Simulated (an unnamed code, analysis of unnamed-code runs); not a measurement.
# Al2O3 (R-3c): V_O-V_O (F2 centre), q = 0, part 2 of 2

Wanted: the geometry of V_O-V_O (F2 centre) at charge 0 in Al2O3 (R-3c), and the states that it brings. We take a cell of 80 host atoms with 2 O taken out.

unnamed code; plane-wave PAW DFT, LDA; relaxation and single points of a defect supercell.

So far: Set-up; Relaxation, LDA.

### Step 3. Single point

Level of this step: plane-wave PAW DFT, LDA; single point of a neutral defect supercell on the structure relaxed with LDA (unnamed code).

This run also reports how far each state near the gap is spread.

File q0.point/input.yaml:

```yaml
crystal:
  checkpoint: "../q0.relax_smeared.run"
  host: checkpoint
basis:
  ecutwfc: 420
  xc_grid: 2
hamiltonian:
  xc: lda
kpoints:
  mp_grid: { grid: [1, 1, 1] }
scf:
  occupations: { method: fermi_dirac, width: 0.01 }
  max_iter: 60
output:
  forces: true
  eigenvalues: true
  charged_corrections:
    epsilon: [3.26, 3.26, 3.22]
    static_epsilon: [9.13, 9.13, 11.02]
    defect_position: [0.451464, 0.298536, 0.875]
  eigenstates: { localisation: true }
  populations: true
  band_densities: [{ bands: [v1, v1] }, { bands: [c1, c1] }]
  write_density: true
  write_potential: true
  volumetric_format: npy
checkpoint:
  write: "../q0.point.run"
  compress: false
  write_wavefunctions: false
  write_every: 100000
```

Launch:

```console
$ dft run input.yaml --threads 4 --pin off --max-ram 14131MiB --backend cpu --events-out ev --progress --plain --runs-dir out
```

Numbers of over 12 decimals in the logs are rounded to 6 here.

The log of the run:

```text
[...]
Warning: the atoms were moved onto the symmetric positions of the space group found under crystal.symmetry.tolerance 1.0e-5 (fractional; [...]
crystal.checkpoint: the structure is that of <dir>, a `relax` run, at its step 6: its result, under lda at a charge of 0 e; 78 atoms read, 0 with a starting moment; no density is read with it (checkpoint.read); crystal.structure_sha256 for this input is
[...]
Crystal: 78 atoms, lattice volume = 665.870 Å³
Basis set: ecut = 420 eV, 12965 PW (Γ), exchange–correlation on 144×144×144 points (8 copies of the dense FFT grid, shifted against one another)
Bands: 264, of which v1, the nominal top of the filled ones, is band 186 counted from 1 (185 counted from 0)
Symmetry: 2 space group operations
[...]
k-points: 1
[...]
SCF iter   1: F=—  HF=-42079.645104 eV  |F-HF|=—  |Δ(HF+E_count)|=         —  Δρ=1.72e-2  dr2=1.70e0  ethr=1.77e-3  ⟨swp⟩=6.0  Hψ=1168  notcnv=0  defer=57
[...]
SCF iter   8: F=-42079.109820 eV  HF=-42079.109820 eV  |F-HF|=6.56e-9  |Δ(HF+E_count)|=   2.33e-7  Δρ=2.12e-6  dr2=2.61e-8  ethr=2.69e-11  ⟨swp⟩=20.0  Hψ=2476  notcnv=0
SCF 1 converged in 8 iterations: F = -42079.109820 eV  dr2 = 2.61e-8
[...]
SCF converged after 8 iterations
Free energy (F): -42079.109820 eV
[...]
Internal energy: -42079.109820 eV  (E = F + TS)
E sigma→0 (E₀):  -42079.109820 eV
Fermi energy:    11.916501 eV
[...]
--- Forces (eV/Å), atoms counted from 1 ---
  atom   1  Al    -0.00040022     0.00153787    -0.00048529
  atom   2  Al     0.00179467     0.00024664     0.00139411
  [... 7 atoms left out ...]
  atom  10  Al    -0.00068827     0.00069597    -0.00079961
  [... 1 atom left out ...]
  atom  12  Al    -0.00068827    -0.00069597     0.00079961
  [... 4 atoms left out ...]
  atom  17  O      0.00092388    -0.00005279    -0.00103245
  [... 20 atoms left out ...]
  atom  38  O     -0.00471618     0.00000000     0.00000000
  [... 4 atoms left out ...]
  atom  43  Al     0.00004351    -0.00094972    -0.00057557
  [... 7 atoms left out ...]
  atom  51  Al     0.00004351     0.00094972     0.00057557
  [... 4 atoms left out ...]
  atom  56  O      0.00092388     0.00005279     0.00103245
  [... 1 atom left out ...]
  atom  58  O     -0.00090332     0.00000000     0.00000000
  [... 13 atoms left out ...]
  atom  72  Al     0.00179467    -0.00024664    -0.00139411
  [... 6 atoms left out ...]
  max |Σ_I F_I| component: 1.39e-5 eV/Å
--- Band table (eV) ---
[...]
--- Löwdin populations: 78 sites ---
  site symbol       q [e]
     0     Al      1.7412
     1     Al      1.9539
  [... 7 atoms left out ...]
     9     Al      2.0324
  [... 1 atom left out ...]
    11     Al      2.0324
  [... 4 atoms left out ...]
    16      O      6.7755
  [... 20 atoms left out ...]
    37      O      6.7741
  [... 4 atoms left out ...]
    42     Al      1.9794
  [... 7 atoms left out ...]
    50     Al      1.9794
  [... 4 atoms left out ...]
    55      O      6.7755
  [... 1 atom left out ...]
    57      O      6.7707
  [... 13 atoms left out ...]
    71     Al      1.9539
  [... 6 atoms left out ...]
  spilling = 0.008348 (of n_electrons = 372.000000)
--- Band densities, each state counted as filled ---
  window                                       electrons  max residual (eV)  cut levels
  bands: [v1, v1]                               2.000000            5.7e-10           0
  bands: [c1, c1]                               2.000000             5.5e-5           0
```

Wall time 7.2 s (4 threads of Arm Neoverse V1, shared host); peak memory 0.82 GiB; 27 s of CPU time.

States next to the filling edge at the first k-point, on the run's own zero (eigenstates.tsv). The participation number counts the atoms that a state is spread over, of 78; bands count from 0.

| spin | band | energy (eV) | occupation | participation | largest share on | share |
| --- | --- | --- | --- | --- | --- | --- |
| both | 180 | 7.196 | 2.00 | 34.2 | O48 | 0.06 |
| both | 181 | 7.353 | 2.00 | 41.9 | O29 | 0.04 |
| both | 182 | 7.363 | 2.00 | 44.5 | O29 | 0.04 |
| both | 183 | 7.394 | 2.00 | 39.5 | O63 | 0.06 |
| both | 184 | 8.893 | 2.00 | 12.5 | Al10 | 0.15 |
| both | 185 | 10.387 | 2.00 | 12.9 | Al2 | 0.12 |
| both | 186 | 13.446 | 0.00 | 17.1 | Al2 | 0.12 |
| both | 187 | 14.439 | 0.00 | 61.4 | Al2 | 0.05 |
| both | 188 | 14.542 | 0.00 | 13.8 | Al10 | 0.15 |
| both | 189 | 14.561 | 0.00 | 14.4 | Al43 | 0.14 |
| both | 190 | 15.469 | 0.00 | 18.0 | Al43 | 0.13 |

Under LDA at the zone centre alone, the highest filled state is spread over 13 of 78 atoms, and the lowest empty one, 3.06 eV above it, is spread over 17 of 78 atoms.

Löwdin populations of the atoms near the centre, and their excess over far atoms of the same element, which can also hold differences between inequivalent host sites (the log counts sites from 0):

| atom | distance from the centre (Å) | electrons | excess |
| --- | --- | --- | --- |
| Al12 | 1.49 | 2.032 | 0.290 |
| Al10 | 1.50 | 2.032 | 0.290 |
| O38 | 2.16 | 6.774 | -0.001 |
| Al51 | 2.21 | 1.979 | 0.237 |
| Al43 | 2.21 | 1.979 | 0.237 |
| O17 | 2.32 | 6.775 | 0.000 |
| O56 | 2.33 | 6.775 | 0.000 |
| O58 | 2.53 | 6.771 | -0.005 |

Smooth density of the highest filled band in the ab plane at fractional z = 0.875, through the centre, with atoms of Al and O within 0.45 Å of it.

Ten steps, logarithmic in the rise over the least value, from '0' (0.00 × 1e-2 Å⁻³) to '9' (1.80 × 1e-2 Å⁻³), each cell a mean:
```
00000110100234431002564222100
00000000000001221000233100000
00000000000000011000012100000
00000001000110000000000100000
00000000000001000000000000000
00000000122210000000000000000
00000000134542100000000000000
00001110014565310000000000000
00001332101356431000100000000
00122465322323321001321000000
00135799522444200000342100000
00125898622344310000341000000
10012565314554320111122000101
33102222113677764133310000001
45422323543478987345642000001
35652443576446888546764100100
14564344478743567644775310110
01344123378874345653355420000
00122101258886423444212321000
00001100025677542222100000000
00000000123345543100000000000
00001000135664343102452100000
00002333025676312015786310000
00001343213566520015897531000
```
Columns run along a (10.2 Å), rows up along b (10.2 Å). Atoms in or near the plane, at fractional coordinates: Al at (0.43, 0.43), Al at (0.32, 0.32), O at (0.22, 0.03), Al at (0.43, 0.93), Al at (0.32, 0.82), O at (0.22, 0.53), Al at (0.93, 0.43), Al at (0.82, 0.32), O at (0.72, 0.03), Al at (0.92, 0.93), Al at (0.82, 0.83), O at (0.72, 0.53).

Smooth density of the lowest empty band in the ab plane at fractional z = 0.875, through the centre, with atoms of Al and O within 0.45 Å of it.

Ten steps, logarithmic in the rise over the least value, from '_' (0.00 Å⁻³) to '@' (0.17 Å⁻³), each cell a mean:
```
______________..__________________________--==--__________
..__________________________________________....__________
....________________________________________________......
....______________________________________________........
..________________________________________________........
________________..........________________________........
________________....::::....____________________........__
____..::..________....::::....____________________________
____::--==--..________..........__________________________
____..--++**==____________......______....________________
______..==##**==::____________________..----..____________
__________::##%%**::........____________..::..____________
....______..++##**::----::::..____________________________
......______..::::==**##**==::..________________________..
..::::..______..--**%%@@@@%%**==..______________________..
..::::..______..--**%%@@@@@@%%##==__..____________________
__........____..::==##@@@@@@@@%%++::....__________________
____......______..::++%%@@@@%%%%**==..____________________
______....__________::++########**==::____________________
______________________..--++++++++==::____________________
______________________......::----::..____________________
__________..____________....__________....________________
________..::--..______________________::--....____________
__________::--::________________________..++==::__________
```
Columns run along a (10.2 Å), rows up along b (10.2 Å). Atoms in or near the plane, at fractional coordinates: Al at (0.43, 0.43), Al at (0.32, 0.32), O at (0.22, 0.03), Al at (0.43, 0.93), Al at (0.32, 0.82), O at (0.22, 0.53), Al at (0.93, 0.43), Al at (0.82, 0.32), O at (0.72, 0.03), Al at (0.92, 0.93), Al at (0.82, 0.83), O at (0.72, 0.53).

Electrostatic potential energy in the ab plane at fractional z = 0.875, through the centre, with atoms of Al and O within 0.45 Å of it. With pseudopotentials it is smooth inside the atoms' cores, unlike the true potential.

Ten even steps from '_' (-27 eV) to '@' (13 eV), each cell a mean:
```
**%%@@@@@@%%==..--##**==++++++##@@@@@@@@##--::**##++++++==
==##@@@@@@%%%%####%%##++++++==++%%@@@@@@%%####%%%%**++++++
==**%%@@@@%%**++++**####++++==++##@@@@%%##++++**##%%**++==
**##%%@@%%%%**==++++**##%%##**##%%@@%%%%##++==++++##%%%%##
@@@@@@@@%%%%##++++++++**%%@@%%%%@@@@%%%%%%**++++++++##%%@@
@@@@@@@@@@@@%%##++====++##@@@@@@@@@@@@@@@@%%**======**%%@@
@@@@@@@@@@@@@@@@%%**++**%%@@@@@@@@@@@@@@@@@@%%##****##%%@@
@@@@@@@@@@@@@@@@@@@@%%%%%%@@@@@@@@@@@@@@@@@@@@@@%%%%%%@@@@
@@@@@@@@@@@@@@@@@@@@@@@@%%@@@@@@@@@@@@@@@@@@@@@@@@@@%%@@@@
@@@@@@@@**--==%%@@@@@@%%%%%%@@@@@@@@%%==--**@@@@@@@@%%%%@@
@@@@@@@@++____..##%%######%%@@@@@@@@%%::____==%%%%######%%
%%@@@@@@%%--____::##**==++**##@@@@@@@@**______++##++==++**
**%%@@@@@@%%==..::##**==++++++##@@@@@@@@##--::++##++++++==
==##@@@@@@%%%%####%%##++++++==++%%@@@@@@%%####%%%%**++++++
==**%%@@@@%%**++++**%%##++++==++##@@@@%%##++++**##%%**++==
**##%%@@%%%%**==++++**##%%##**##%%%%%%%%##++==++++##%%####
%%@@@@@@%%%%##++++++++**%%@@@@@@@@@@%%##%%**==++++++##%%@@
@@@@@@@@@@@@%%##++====++##@@@@@@@@@@@@@@@@%%**======**%%@@
@@@@@@@@@@@@@@@@%%**++**%%@@@@@@@@@@@@@@@@@@%%##**++##%%@@
@@@@@@@@@@@@@@@@@@@@%%%%%%@@@@@@@@@@@@@@@@@@@@@@%%%%%%@@@@
@@@@@@@@@@@@@@@@@@@@@@@@%%@@@@@@@@@@@@%%@@@@@@@@@@@@%%@@@@
@@@@@@@@**--==%%@@@@@@%%%%%%@@@@@@@@%%----**@@@@@@%%%%%%%%
@@@@@@@@++____..##%%######%%@@@@@@@@%%..____==%%%%######%%
%%@@@@@@%%--____::##**====++##@@@@@@@@**______**##++==++**
```
Columns run along a (10.2 Å; values clipped at the 3rd and 97th percentile), rows up along b (10.2 Å). Atoms in or near the plane, at fractional coordinates: Al at (0.43, 0.43), Al at (0.32, 0.32), O at (0.22, 0.03), Al at (0.43, 0.93), Al at (0.32, 0.82), O at (0.22, 0.53), Al at (0.93, 0.43), Al at (0.82, 0.32), O at (0.72, 0.03), Al at (0.92, 0.93), Al at (0.82, 0.83), O at (0.72, 0.53).

From the caveats of place-levels on the LDA run of this state at the zone centre alone, each cut to its opening words:

- charge 0: its only k-point is the zone centre, where a defect's energies can be off by tenths of an eV or more

### Step 4. Outcome

```yaml
charge: 0
total_moment: none, the run has no spin polarisation
energy_gained_in_the_first_finished_relaxation_of_this_state_as_set_up: 1.87 eV, from the randomly displaced start
largest_displacement_from_the_ideal_sites: 0.10 Å
atoms_nearest_to_the_centre: Al 1.49, Al 1.50, O 2.16, Al 2.21, Al 2.21, O 2.32, O 2.33 Å
highest_filled_state_at_the_first_k_point: spread over 13 of 78 atoms
lowest_empty_state_at_the_first_k_point: 3.06 eV above it, spread over 17 of 78 atoms
```

What this shows: At charge 0 the cell relaxes by 1.87 eV from its start (a figure that depends in part on that start) in its first finished relaxation; after the last one (LDA) atoms stand up to 0.10 Å from the ideal sites; at the first k-point the highest filled state is spread over 13 of 78 atoms and the lowest empty one lies 3.06 eV above it. place-levels (LDA) holds charge 0 at 0 μB (lowest) and 2 μB (2.65 eV over the lowest), and puts (+1/0) at 3.05 eV above the valence top, with a gap of 6.42 eV. The energy fell by 1.872 eV from the randomly displaced start; against the sites as typed, Al51 ends farthest off, by 0.10 Å, once the mean shift is taken out. What this leaves open: sampling at the zone centre alone can move energies of charged and open-shell states by tenths of an eV or more in cells of this size; LDA makes the gap too small and tends to spread out bound carriers.

[Logs are printed without paths, hosts, clocks, repeated set-up lines and the standing remarks that a program may print on its own settings, such as how far it seeks lower states.]

[Hosts, paths, dates, database ids (printed as entryN), source tags and the programs' standing remarks are cut or masked in the printed files.]

[A defect's name tells the site on which it was built; relaxed atoms can leave that site.]

[For some hosts the program warned that the k-mesh of the response run may be too coarse for force constants and the static dielectric constant; such warnings are not shown here.]
